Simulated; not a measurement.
# Monolayer HoBrO: surface electronic structure

Aim: the bands that angle-resolved photoemission would see on monolayer HoBrO, and the vacuum level. Spin–orbit coupling is left out of the bands unless a step names it.

Calculated with an electronic-structure code; DFT, LDA+U, plane-wave PAW, default files, scalar-relativistic, in the first sound run; inputs show where later runs differ.

This is a report of a sequence of runs, with most program output left out.

In doubt: a part-filled 4f shell, where there is one, can sit in one of many states, so energies may not be the lowest and differences between runs may mislead; derivatives with an open 4f shell can jump between states, which bears on forces and vibrations.

### 1. The starting structure

Symmetry: R-3m, No. 166, trigonal system. The conventional cell has a = 3.802 Å, b = 3.802 Å, c = 29.976 Å, α = 90.00°, β = 90.00°, γ = 120.00°. Ho has 4 O at 2.25 to 2.27 Å and 3 Br at 2.91 Å nearest. Nearest to Br lie 3 Ho at 2.91 Å. Nearest to O lie 4 Ho at 2.25 to 2.27 Å. Farther neighbours and most contacts between anions are not listed.

### 2. The crystal that the slab is cut from

The crystal itself, as given and without relaxation, is the reference for what the surface changes.

The input, input.yaml:

```yaml
crystal:
  lattice:
    - [1.9009885744, 1.0975362652, 9.9919456258]
    - [-1.9009885744, 1.0975362652, 9.9919456258]
    - [0.0, -2.1950725303, 9.9919456258]
  atoms:
    - { symbol: Ho, position: [0.88020973, 0.88020973, 0.88020973], spin: 4.0 }
    - { symbol: Ho, position: [0.11979027, 0.11979027, 0.11979027], spin: 4.0 }
    - { symbol: Br, position: [0.61082792, 0.61082792, 0.61082792] }
    - { symbol: Br, position: [0.38917208, 0.38917208, 0.38917208] }
    - { symbol: O, position: [0.19481847, 0.19481847, 0.19481847] }
    - { symbol: O, position: [0.80518153, 0.80518153, 0.80518153] }
magnetization:
  spin_polarized: true
kpoints:
  mp_grid: { grid: [8, 8, 8] }
scf:
  occupations: { method: fermi_dirac, width: 0.02 }
  n_extra_bands: 12
hamiltonian:
  xc: lda
  pseudopotentials: { kind: paw }
  hubbard: [{ species: Ho, l: f, u_eff: 6 }]
output:
  forces: true
  stress: true
  efg: { contact_densities: true }
  dos:
    projected: true
    de: 0.05
    e_range: [-30, 12]
    nscf_kmesh: { grid: [12, 12, 12] }
```

Run with:

```console
> dft run input.yaml --threads 4 --pin off --max-ram 8192MiB --backend cpu --events-out ev --progress --plain --runs-dir out
```

Wall time 5.7 min (4 threads of Intel Xeon Platinum 8259CL at 2.50GHz (Skylake/Cascade Lake), shared host); peak memory 6.6 GiB.

The run was cut off at the time limit after its SCF cycle had converged; no result of it is taken.

### 3. Relaxation

System of this step: HoBrO. The cell holds 6 atoms: 2 Br, 2 Ho and 2 O. Cell: a = 3.802 Å, b = 3.802 Å, c = 21.644 Å, α = 90.0°, β = 90.0°, γ = 120.0°. It derives from HoBrO. How the cell was made: sheets cut from a layered crystal; 1 sheet. Regions: L1, 1 atom (1 Br); L2, 1 atom (1 Ho); L3, 1 atom (1 O); in, 2 atoms (1 O and 1 Ho); rest, 1 atom (1 Br). Vacuum lies along c.

The cut or typed positions aren't at rest, and spectra shift with geometry, so the relaxation comes first. A dispersion term is on. Its parameters are those fitted for PBE, a rough choice beside LDA, which binds strongly by itself.

The input, input.yaml:

```yaml
crystal:
  lattice:
    - [3.801977149, 0.0, 0.0]
    - [-1.900988574, 3.292608795, 0.0]
    - [0.0, 0.0, 21.6443193028]
  atoms:
    - { symbol: Br, position: [0.333333333, 0.666666667, 0.653488756] }
    - { symbol: Ho, position: [0.666666667, 0.333333333, 0.564920463], spin: 4.0 }
    - { symbol: O, position: [0.0, 0.0, 0.538988238] }
    - { symbol: O, position: [0.666666667, 0.333333333, 0.461011762] }
    - { symbol: Ho, position: [0.0, 0.0, 0.435079537], spin: 4.0 }
    - { symbol: Br, position: [0.333333333, 0.666666667, 0.346511244] }
magnetization:
  spin_polarized: true
kpoints:
  mp_grid: { grid: [6, 6, 1] }
scf:
  occupations: { method: fermi_dirac, width: 0.02 }
  n_extra_bands: 8
hamiltonian:
  xc: lda
  pseudopotentials: { kind: paw }
  dispersion: d3bj
  hubbard: [{ species: Ho, l: f, u_eff: 6 }]
output:
  forces: true
  write_potential: true
  volumetric_format: []
relax:
  f_tol: 0.03
  max_steps: 45
  cell: { fix: [c, alpha, beta] }
```

Elapsed: 4.1 min, on 4 threads; peak memory 1.6 GiB.

The steps of the relaxation:

```
step  energy less that of the first step (eV)  largest force component (eV/Å)  pressure (GPa)  volume (Å³)
   1                                   0.0000                          0.4631           -2.34       270.95
   2                                  -0.0838                          0.5254            1.25       257.57
   3                                  -0.1237                          0.1362           -0.05       260.02
   4                                  -0.1250                          0.0367           -0.03       259.76
   5                                  -0.1252                          0.0057           -0.01       259.65
  6*                                  -0.1174                          0.0059           -0.05       259.65
   7                                  -0.1180                          0.0023            0.01       259.15
  8*                                  -0.1177                          0.0025            0.01       259.15
   9                                  -0.2285                          0.0204           -0.03       259.15
 10*                                  -0.2285                          0.0204           -0.03       259.15
```

Relaxation steps marked * repeat the geometry before them on a plane-wave basis chosen anew for their cell, so energy and pressure can jump there.

```
cell as run  before  after  change
      a (Å)   3.802  3.718  -2.2 %
      b (Å)   3.802  3.718  -2.2 %
```

The atoms that moved most (Å, along periodic axes as changes of fractional coordinates times the final cell, across vacuum about the mean position):

```
atom     dx     dy      dz  length
 Br1  0.000  0.000  -0.042   0.042
 Br6  0.000  0.000   0.042   0.042
  O4  0.000  0.000   0.011   0.011
  O3  0.000  0.000  -0.011   0.011
 Ho2  0.000  0.000  -0.006   0.006
 Ho5  0.000  0.000   0.006   0.006
```

Final coordinates:

```cif
data_structure
_symmetry_space_group_name_H-M 'P 1'
_symmetry_Int_Tables_number 1
_cell_length_a 3.7183
_cell_length_b 3.7183
_cell_length_c 21.6443
_cell_angle_alpha 90.000
_cell_angle_beta 90.000
_cell_angle_gamma 120.000
_cell_volume 259.15
loop_
_atom_site_label
_atom_site_type_symbol
_atom_site_fract_x
_atom_site_fract_y
_atom_site_fract_z
_atom_site_occupancy
Br1 Br 0.33333 0.66667 0.65153 1
Ho2 Ho 0.66667 0.33333 0.56464 1
O3 O 0.00000 0.00000 0.53850 1
O4 O 0.66667 0.33333 0.46150 1
Ho5 Ho 0.00000 0.00000 0.43536 1
Br6 Br 0.33333 0.66667 0.34847 1
```

Numbers from this step:

- free energy: -28709.0739 eV
- Fermi energy: 1.088 eV
- magnetization: 8.000 μB
- absolute magnetization: 8.070 μB
- site moments: -0.002673, 3.926, -0.008448, -0.008448, 3.926, -0.002673 μB
- symmetry operations: 6
- pressure: -0.03032 GPa
- gap on the k-mesh: 2.932 eV
- ionisation potential, upper face: 7.249 eV
- upper vacuum level less the lowest empty level (Kohn–Sham affinity): 4.318 eV
- ionisation potential, lower face: 7.249 eV

The relaxation ends with a largest force component of 0.020 eV/Å.

### 4. Bands by layer

The main run: bands along the zone's path, the projected DOS and the planar potential.

The input, input.yaml:

```yaml
crystal:
  lattice:
    - [3.7182630159, -3.0e-10, 0.0]
    - [-1.8591315077, 3.2201102298, 0.0]
    - [0.0, 0.0, 21.6443193028]
  atoms:
    - { symbol: Br, position: [0.3333333333, 0.6666666667, 0.6515348426] }
    - { symbol: Ho, position: [0.6666666667, 0.3333333333, 0.5646350826], spin: 4.0 }
    - { symbol: O, position: [0.0, 0.0, 0.5384972737] }
    - { symbol: O, position: [0.6666666667, 0.3333333333, 0.4615027263] }
    - { symbol: Ho, position: [0.0, 0.0, 0.4353649174], spin: 4.0 }
    - { symbol: Br, position: [0.3333333333, 0.6666666667, 0.3484651574] }
magnetization:
  spin_polarized: true
kpoints:
  mp_grid: { grid: [12, 12, 1] }
scf:
  occupations: { method: fermi_dirac, width: 0.02 }
  n_extra_bands: 8
hamiltonian:
  xc: lda
  pseudopotentials: { kind: paw }
  hubbard: [{ species: Ho, l: f, u_eff: 6 }]
output:
  forces: true
  write_potential: true
  volumetric_format: []
  efg: { contact_densities: true }
  dos:
    projected: true
    de: 0.05
    e_range: [-30, 12]
    method: { smearing: { sigma: 0.12, scheme: gaussian } }
  eigenstates:
    kpoints:
      - [0.33333333, 0.33333333, 0.0]
      - [0.31666667, 0.31666667, 0.0]
      - [0.3, 0.3, 0.0]
      - [0.28333333, 0.28333333, 0.0]
      - [0.26666667, 0.26666667, 0.0]
      - [0.25, 0.25, 0.0]
      # [... 40 more points ...]
      - [0.36666667, 0.26666667, 0.0]
      - [0.35, 0.3, 0.0]
    e_range: [-8.0, 6.0]
    unfold:
      supercell_matrix: [[1, 0, 0], [0, 1, 0], [0, 0, 1]]
      layers:
        axis: 3
        edges: [0.163659, 0.425154, 0.574846, 0.576689, 0.836341]
```

Wall time 5.4 min (4 threads); peak memory 3.7 GiB; 20 min of CPU time.

Numbers from this step:

```yaml
free_energy: -28707.7411 eV
fermi_energy: 1.077 eV
magnetization: 8 μB
site_moments: -0.002708, 3.926, -0.008448, -0.008448, 3.926, -0.002708 μB
zero_of_energy: valence-band maximum
share_of_occupied_states_in_no_projected_shell: 0.0031 of the occupied states in the window
ionisation_potential_upper_face: 7.250 eV
upper_vacuum_level_less_the_lowest_empty_level_kohn_sham_affinity: 4.317 eV
ionisation_potential_lower_face: 7.250 eV
```

A(k,E), total, spin up over k along the path and E. Zero: valence-band maximum.

Ten even steps from '0' (0.1 eV⁻¹) to '9' (7.5 eV⁻¹), each cell a mean:
```
111111122233333222211000000111
000011111111111211111111100000
001110000000000000000000111100
110000000000000000000000000011
000000000000000000000000000000
000000000000000000000000000000
000000000000000000000000000000
000000000000000000000000000000
000000000000000000000000000000
000000000124543110000000000000
000001235554445554321100000000
122455543321112333455566543221
778764344321111244334555678777
754323321011111011332111222467
444432233321112233333333333334
123444322344554322346666654321
544333445555555555432111122345
112222222222222222221100011211
000000000000000000011122211000
111111111111111111111111111111
999999999999999999999999999999
888888887777777778888888888888
```
Columns: k along the path (Å⁻¹) from 0 to 2.67; rows upwards: E (eV) from -6.26 to 5.05.

A(k,E), total, spin dn over k along the path and E. Zero: valence-band maximum.

Ten even steps from '_' (0.1 eV⁻¹) to '@' (8.9 eV⁻¹), each cell a mean:
```
__________..............__......::..........________________
______....__________..........____________............______
::::::........__......................................::::::
@@@@@@@@@@@@%%%%%%%%%%%%%%%%%%%%%%%%%%%%%%%%%%%%%%%%@@@@@@@@
++++++++++++++++++++++++++++++++++++++++++++++++++++++++++++
____________________________________________________________
____________________________________________________________
____________________________________________________________
____________________________________________________________
__________________..::--==--::..____________________________
__________..::--========--========----::....________________
::::::--======--::::::......::::::::--==============--::::::
********++==--====::..______..::--==----==++++++++**********
++++--::::----::..................::----::..........::--++++
========--------------::::::------------====================
====++++******++++++**********++++++++******++++++++++++====
%%%%%%%%####%%%%@@@@@@@@@@@@@@@@@@%%%%%%%%%%%%%%%%%%%%%%%%%%
==------================--==========------::::::::::------==
____......__________________________....................____
____________________________________________________________
____________________________________________________________
____________________________________________________________
```
Columns: k along the path (Å⁻¹) from 0 to 2.67; rows upwards: E (eV) from -6.26 to 5.05.

A(k,E), top over k along the path and E. Zero: valence-band maximum.

Ten even steps from '0' (0.05 eV⁻¹) to '9' (3.73 eV⁻¹), each cell a mean:
```
000000111111211111110000000000
000000000000000000000000000000
000000000000000000000000000000
111111111111111111111111111111
000000000111111100000000000000
000000000000000000000000000000
000000000000000000000000000000
000000000000000000000000000000
000000000000000000000000000000
000000001247875311000000000000
000011368998789987532111100000
112468755532223554678888864211
899876577421112367545555689988
975334421112221112431112223689
445543222221112222234444444444
223343221123332212234544444332
333222223332222333222222222233
111111111111011111110000001111
000000000000000000000011110000
000000000000000000000000000000
111111111111111111111111111111
111111111111111111111111111111
```
Columns: k along the path (Å⁻¹) from 0 to 2.67; rows upwards: E (eV) from -6.26 to 5.05.

A(k,E), middle over k along the path and E. Zero: valence-band maximum.

Ten even steps from '_' (0.2 eV⁻¹) to '@' (10.4 eV⁻¹), each cell a mean:
```
__________....::::::::......::::::::......__________________
______................................................______
....::....____________......________________..........::....
####************++++++++++++++++++**********************####
------------------------------------------------------------
____________________________________________________________
____________________________________________________________
____________________________________________________________
____________________________________________________________
____________________________________________________________
______________......................________________________
....::::::::....____............__......::::::::::::::::....
========--::........__________........::--==================
--::......::::....________________..::::::............::::--
--------::::::------::::::::::------::::::::----------------
------==++++++====++****##****++====++******++++++++====----
%%############%%@@@@@@@@@@@@@@@@@@%%%%##**************####%%
----------============================--::::::::::::::------
____________________________________......::::::::::....____
______________________________________________..____________
++++++++++++++++++++++++++++++++++++++++++++++++++++++++++++
============================================================
```
Columns: k along the path (Å⁻¹) from 0 to 2.67; rows upwards: E (eV) from -6.26 to 5.05.

Peaks of A(k,E) at the labelled points: for each region the eleven nearest the zero at most, each over 6 % of that point's highest, and the highest may be left out; weight and spread sum the levels within three half widths or 0.3 eV, so near peaks share levels. Peaks of the spectral function, the first 40 of 86 rows:

```
point  weight on  E (eV)  A (1/eV)  weight near the peak  rms spread of levels (eV)
    K      total    -5.7     12.61                     6                      0.045
    K      total   -4.02     5.843                     2                          0
    K      total   -3.48     15.27                    10                      0.158
    K      total    -2.4     9.101                     4                      0.061
    K      total   -1.72     13.91                    12                       0.22
    K      total   -1.34     12.09                    10                      0.215
    K      total    3.12     15.32                     9                      0.119
    K      total    3.78     3.309                     2                       0.19
    K      total    5.02     2.697                     2                      0.184
    K        top    -5.7     0.965                 0.448                      0.041
    K        top   -4.02     0.592                 0.175                          0
    K        top    -3.5     1.688                 1.258                       0.19
    K        top   -3.14     1.448                 1.258                       0.19
    K        top   -2.42     2.354                 1.043                       0.06
    K        top    -1.7     5.022                 4.028                      0.204
    K        top   -1.36     3.352                 2.985                      0.178
    K        top    3.12     1.191                   0.7                      0.129
    K        top     3.8     0.372                 0.226                      0.189
    K        top    5.02     0.431                 0.319                      0.184
    K     middle    -5.7     10.21                 4.883                      0.045
    K     middle   -4.02     4.552                 1.615                          0
    K     middle   -3.46     11.64                 7.272                      0.144
    K     middle    -2.4     4.346                 1.884                       0.06
    K     middle   -1.86     4.933                 2.212                      0.084
    K     middle    -1.3     5.508                 3.965                       0.18
    K     middle    3.12     12.38                  7.29                      0.118
    K     middle    3.78      2.48                 1.508                       0.19
    K     middle       5     1.772                 1.315                      0.184
    Γ      total    -3.6     16.81                    12                      0.195
    Γ      total   -3.22     10.95                    13                      0.287
    Γ      total   -2.78     11.45                     8                      0.179
    Γ      total    -1.8     4.324                     2                      0.064
    Γ      total   -0.66     5.007                     2                       0.05
    Γ      total   -0.04     16.49                     8                      0.036
    Γ      total    3.12     14.05                     8                      0.083
    Γ      total     4.1     3.095                     2                      0.179
    Γ      total    4.46      3.18                     2                      0.179
    Γ      total    5.06     6.322                     5                      0.181
    Γ        top   -5.68     0.964                 0.432                      0.027
    Γ        top    -3.6     1.443                 0.976                      0.197
```

The DOS has structure finer than the step of the table below, so its rows give means over 1 eV, whole bins alone (the curve runs from -24.7 to 4.86 eV). Peaks (eV: height): total -6.4: 31.3, -5.7: 22.2, -3.4: 15.1, 3.1: 25.1; Ho 4f -6.4: 30.8, -5.7: 21.8, -3.4: 10.1, 3.1: 24.3; Br 4p -2.3: 2.81, -1.3: 7.00, -0.8: 5.81; O 2p -3.1: 4.41, -1.3: 4.50; Ho 5d -15.7: 0.892, -13.2: 1.43, -3.1: 1.67, 4.5: 1.51.

The DOS by E, zero at the valence-band maximum; means over each step; 7 of 10 lines; values in states/eV/cell:

```
E (eV)   total    Ho 4f    Br 4p     O 2p    Ho 5d    Ho 6s    Ho 6p
   -24       0        0        0        0        0        0        0
   -23    1.78  0.00133  0.00850   0.0139   0.0562   0.0195        0
   -22    5.94  0.00199   0.0226   0.0829   0.0982   0.0329        0
   -21    4.28   7.9e-4   0.0158   0.0820   0.0359   0.0102        0
   -20  3.8e-4        0        0        0        0   5.8e-7        0
   -19       0        0        0        0        0        0        0
   -18       0        0        0        0        0        0        0
   -17  0.0386   6.3e-4   4.5e-5   1.2e-5  0.00312  0.00572  0.00223
   -16    3.45   0.0353  0.00201  0.00221    0.440    0.153    0.409
   -15   0.515  0.00270   1.4e-4   2.9e-4   0.0717  0.00694   0.0860
   -14   0.374  0.00114   7.3e-4   4.4e-4   0.0328   0.0352  0.00549
   -13    3.63   0.0125  0.00531  0.00169    0.449    0.119   0.0487
   -12       0        0        0        0        0        0        0
   -11       0        0        0        0        0        0        0
   -10       0        0        0        0        0        0        0
    -9       0        0        0        0        0        0        0
    -8       0        0        0        0        0        0        0
    -7    2.54     2.50  0.00173   0.0274  0.00471  0.00125   7.1e-4
    -6    11.2     11.0   0.0111   0.0951   0.0216  0.00516  0.00415
    -5   0.356    0.270   0.0107   0.0445   0.0240  0.00469   7.3e-4
    -4    5.34     2.23    0.286     1.94    0.682    0.102   0.0470
    -3    9.97     3.58     1.53     3.33     1.21    0.116   0.0906
    -2    4.76    0.249     2.21     1.59    0.518   0.0760   0.0388
    -1    8.53    0.196     5.31     2.40    0.406   0.0488   0.0559
     0    1.31   0.0193     1.05    0.180   0.0507  0.00359  0.00560
     1       0        0        0        0        0        0        0
     2       0        0        0        0        0        0        0
     3    8.04     7.72   0.0608   0.0689    0.148   0.0102  0.00126
     4    1.31   0.0465   0.0523    0.224    0.837   0.0579  0.00384
```

(Continued in part 2 of 3.)

[Logs are printed without paths, hosts, clocks, repeated set-up lines and the standing remarks that a program may print on its own settings, such as how far it seeks lower states.]

[Hosts, paths, dates, database ids (printed as entryN), source tags and the programs' standing remarks are cut or masked in the printed files.]

[Maps of the electrostatic potential energy from the program leave out the sawtooth potential of an applied field or a dipole correction, so their vacuum need not be flat; work functions include it.]
